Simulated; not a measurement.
# Magnetic state of RbVF3 from several starts, part 2 of 2

Does RbVF3 prefer parallel or opposed moments?

Plane-wave spin-polarised DFT; first run at PBEsol with U = 3.2 eV on V d; each input names its own settings.

So far. Step 3 (Order 2, typed as antiferro q=(1/2,1/2,1/2) +−): The run ends antiferromagnetic, with moments up to 2.25 μB, 6.62 meV an atom below the first run in free energy. Step 4 (Start 3: antiferro q=(0,0,1/2) +−): The run ends antiferromagnetic, with moments up to 2.25 μB, 2.18 meV an atom below the first run in free energy.

### Step 5. Order 4, typed as antiferro q=(0,1/2,1/2) +−

Level of this step: PBEsol with U = 3.2 eV on V d; plane-wave spin-polarised DFT, collinear, PAW, self-consistent single point; PAW set soft_1.

The shells start from the occupation matrices of the lowest run so far, in the hope that the orders share one orbital state.

The cell is doubled to 10 atoms to hold this order.

This run holds the same structure in another cell (b 4.182 → 8.364 Å, c 8.364 → 5.914 Å, α 90.0 → 45.0°).

Contents of input.yaml:

```yaml
crystal:
  lattice:
    - [4.182, 0.0, 0.0]
    - [0.0, 8.364, 0.0]
    - [0.0, 4.182, 4.182]
  atoms:
    - { symbol: Rb, position: [0.0, 0.0, 0.0] }
    - { symbol: Rb, position: [0.0, 0.5, 0.0] }
    - { symbol: V, position: [0.5, 0.0, 0.5], spin: 2.0 }
    - { symbol: V, position: [0.5, 0.5, 0.5], spin: -2.0 }
    - { symbol: F, position: [0.5, 0.25, 0.0] }
    - { symbol: F, position: [0.5, 0.75, 0.0] }
    - { symbol: F, position: [0.0, 0.0, 0.5] }
    - { symbol: F, position: [0.0, 0.5, 0.5] }
    - { symbol: F, position: [0.5, 0.75, 0.5] }
    - { symbol: F, position: [0.5, 0.25, 0.5] }
magnetization:
  spin_polarized: true
kpoints:
  mp_grid: { grid: [8, 4, 8] }
hamiltonian:
  xc: pbesol
  hubbard:
    occupation_matrices:
      a1_more:
        matrix:
          - [0.1088, 0.0, 0.0, 0.0, 0.0]
          - [0.0, 0.9954, 0.0, 0.0, 0.0]
          - [0.0, 0.0, 0.9954, 0.0, 0.0]
          - [0.0, 0.0, 0.0, 0.1088, 0.0]
          - [0.0, 0.0, 0.0, 0.0, 0.9954]
      a1_less:
        matrix:
          - [0.0873, 0.0, 0.0, 0.0, 0.0]
          - [0.0, 0.0373, 0.0, 0.0, 0.0]
          - [0.0, 0.0, 0.0373, 0.0, 0.0]
          - [0.0, 0.0, 0.0, 0.0873, 0.0]
          - [0.0, 0.0, 0.0, 0.0, 0.0373]
    sites:
      - { site: 2, l: d, u_eff: 3.2, starting_ns: [{ spin: up, occupation_matrix: a1_more }, { spin: down, occupation_matrix: a1_less }] }
      - { site: 3, l: d, u_eff: 3.2, starting_ns: [{ spin: up, occupation_matrix: a1_less }, { spin: down, occupation_matrix: a1_more }] }
    projectors: ortho-atomic
  pseudopotentials: { kind: paw, paw: { folder: soft_1 }, xc_functional: pbe }
scf:
  occupations: { method: fermi_dirac, width: 0.05 }
  lower_state_search: "off"
checkpoint:
  write: ground.run
  compress: false
  write_wavefunctions: false
  write_every: 100000
```

Run with:

```sh
> dft run input.yaml --threads 4 --pin off --max-ram 8192MiB --backend cpu --events-out ev --progress --plain --runs-dir out
```

Numbers of over 12 decimals in the logs are rounded to 6 here.

The log of the run:

```text
[...]
Crystal: 10 atoms, lattice volume = 146.279 Å³
Basis set: ecut = 420 eV, 2817 PW (Γ)
Bands: 55, of which v1, the nominal top of the filled ones, is band 43 counted from 1 (42 counted from 0)
Symmetry: 16 space group operations
[...]
k-points: 45 of 256
[...]
Starting moments: Σ|m| = 4 μB on 2 of 10 sites
[...]
Free energy (F): -17014.765974 eV
[...]
Internal energy: -17014.765974 eV  (E = F + TS)
E sigma→0 (E₀):  -17014.765974 eV
Fermi energy:    9.120159 eV
[...]
--- Specified on-site occupations, and those of the state reported ---
  electrons in the specified blocks: 6.9806 specified, 6.9766 found
[...]
Occupation matrices written to <dir>
[key lines of the parts left out:]
SCF converged after 11 iterations
Magnetization: 0.0000 μB (43.0000 up, 43.0000 down)
```

The job ended after 4.6 s (4 threads of Intel Xeon Platinum 8488C (Sapphire Rapids), shared host; peak memory 0.94 GiB).

The run ends antiferromagnetic, with moments up to 2.25 μB, 4.42 meV an atom below the first run in free energy.

### Step 6. Run 5 (ferro +)

The same order again, its shells started from the orbital state of the lowest run.

Contents of input.yaml:

```yaml
crystal:
  lattice:
    - [4.182, 0.0, 0.0]
    - [0.0, 4.182, 0.0]
    - [0.0, 0.0, 4.182]
  atoms:
    - { symbol: Rb, position: [0.0, 0.0, 0.0] }
    - { symbol: V, position: [0.5, 0.5, 0.5], spin: 2.0 }
    - { symbol: F, position: [0.5, 0.5, 0.0] }
    - { symbol: F, position: [0.0, 0.5, 0.5] }
    - { symbol: F, position: [0.5, 0.0, 0.5] }
magnetization:
  spin_polarized: true
kpoints:
  mp_grid: { grid: [8, 8, 8] }
hamiltonian:
  xc: pbesol
  hubbard:
    occupation_matrices:
      a1_more:
        matrix:
          - [0.1088, 0.0, 0.0, 0.0, 0.0]
          - [0.0, 0.9954, 0.0, 0.0, 0.0]
          - [0.0, 0.0, 0.9954, 0.0, 0.0]
          - [0.0, 0.0, 0.0, 0.1088, 0.0]
          - [0.0, 0.0, 0.0, 0.0, 0.9954]
      a1_less:
        matrix:
          - [0.0873, 0.0, 0.0, 0.0, 0.0]
          - [0.0, 0.0373, 0.0, 0.0, 0.0]
          - [0.0, 0.0, 0.0373, 0.0, 0.0]
          - [0.0, 0.0, 0.0, 0.0873, 0.0]
          - [0.0, 0.0, 0.0, 0.0, 0.0373]
    sites:
      - { site: 1, l: d, u_eff: 3.2, starting_ns: [{ spin: up, occupation_matrix: a1_more }, { spin: down, occupation_matrix: a1_less }] }
    projectors: ortho-atomic
  pseudopotentials: { kind: paw, paw: { folder: soft_1 }, xc_functional: pbe }
scf:
  occupations: { method: fermi_dirac, width: 0.05 }
  lower_state_search: "off"
checkpoint:
  write: ground.run
  compress: false
  write_wavefunctions: false
  write_every: 100000
```

The log of the run:

```text
[...]
Crystal: 5 atoms, lattice volume = 73.140 Å³
Basis set: ecut = 420 eV, 1365 PW (Γ)
Bands: 28, of which v1, the nominal top of the filled ones, is band 22 counted from 1 (21 counted from 0)
Symmetry: 48 space group operations
[...]
k-points: 35 of 512
[...]
Starting moments: Σ|m| = 2 μB on 1 of 5 sites
[...]
Free energy (F): -8507.360911 eV
[...]
Internal energy: -8507.360911 eV  (E = F + TS)
E sigma→0 (E₀):  -8507.360911 eV
Fermi energy:    9.134261 eV
[...]
--- Specified on-site occupations, and those of the state reported ---
  electrons in the specified blocks: 3.4903 specified, 3.4842 found
[...]
Occupation matrices written to <dir>
[key lines of the parts left out:]
SCF converged after 12 iterations
Magnetization: 3.0000 μB (23.0000 up, 20.0000 down)
```

Elapsed: 2.2 s, on 4 threads; peak memory 0.49 GiB; 8 s of CPU time.

The run ends ferromagnetic, with moments up to 2.25 μB.

It ends on the same state as the earlier run of this order.

### Step 7. Ranking

Lowest of the starts tried; no proof of the ground state. Ranking, by row:

```
                 typed order        final state  order kept  energy over the lowest (meV an atom)  energy (meV a magnetic atom)  largest moment (μB)  net moment (μB a cell)  atoms
antiferro q=(1/2,1/2,1/2) +-  antiferromagnetic         yes                                     0                             0                2.246                       0     10
  antiferro q=(0,1/2,1/2) +-  antiferromagnetic         yes                                 2.203                         11.02                2.247                       0     10
    antiferro q=(0,0,1/2) +-  antiferromagnetic         yes                                 4.437                         22.19                2.248                       0     10
                     ferro +      ferromagnetic         yes                                 6.618                         33.09                2.249                       3      5
```

### Step 8. Check by the couplings

Couplings from a run on the lowest state (constrained moments), for some of the shells:

| pair | distance (Å) | mean J (meV) | range within the shell (meV) |
| --- | --- | --- | --- |
| V–V | 4.18 | -2.79 | 0 |
| V–V | 5.91 | 0.00396 | 0 |
| V–V | 7.24 | -0.00225 | 0 |
| V–V | 8.36 | 6.0e-4 | 0 |
| V–V | 9.35 | 5.0e-5 | 0 |

With E = −Σ J e·e over ordered pairs, summed pair by pair out to 10.24 Å, the orders cost (meV a magnetic atom):

| typed order | self-consistent | from the couplings |
| --- | --- | --- |
| antiferro q=(1/2,1/2,1/2) +- | 0.0 | 0.0 |
| antiferro q=(0,1/2,1/2) +- | 11.0 | 11.3 |
| antiferro q=(0,0,1/2) +- | 22.2 | 22.4 |
| ferro + | 33.1 | 33.5 |

### Step 9. Outcome

| Item | Value |
| --- | --- |
| lowest state found | antiferromagnetic (typed antiferro q=(1/2,1/2,1/2) +−) |
| largest site moment in that state | 2.25 μB |
| net moment a cell in that state | 0 μB |
| next state | antiferromagnetic, 11.0 meV a magnetic atom higher |

**Reading.** Of the runs that finished, the antiferromagnetic state from the start «antiferro q=(1/2,1/2,1/2) +−» lies lowest, with moments up to 2.25 μB, 11 meV a magnetic atom below the next, another antiferromagnetic state. The moments on V change by no more than 1 % between the orders, so they keep their size. The couplings rank the orders as the self-consistent runs do; the largest miss is 0.409 meV, on an order at 33.1 meV.

To bear in mind: Only the starts of this study were tried, which is no proof of the ground state: further patterns and wavevectors are not in the ranking. The cell is a database entry; whether it is the phase that this substance takes at low temperature was not checked, so the results belong to this structure alone. The program's own search for lower states was off in the run that this rests on.

[Logs and program files are shortened in this print: banners, set-up blocks, solver, clock and traceback lines can be left out without a mark of their own.]

[Logs are printed without paths, hosts, clocks, repeated set-up lines and the standing remarks that a program may print on its own settings, such as how far it seeks lower states.]

[Hosts, paths, dates, database ids (printed as entryN), source tags and the programs' standing remarks are cut or masked in the printed files.]

[Where a cell is said to come from a database of computed structures, the database is the Materials Project.]
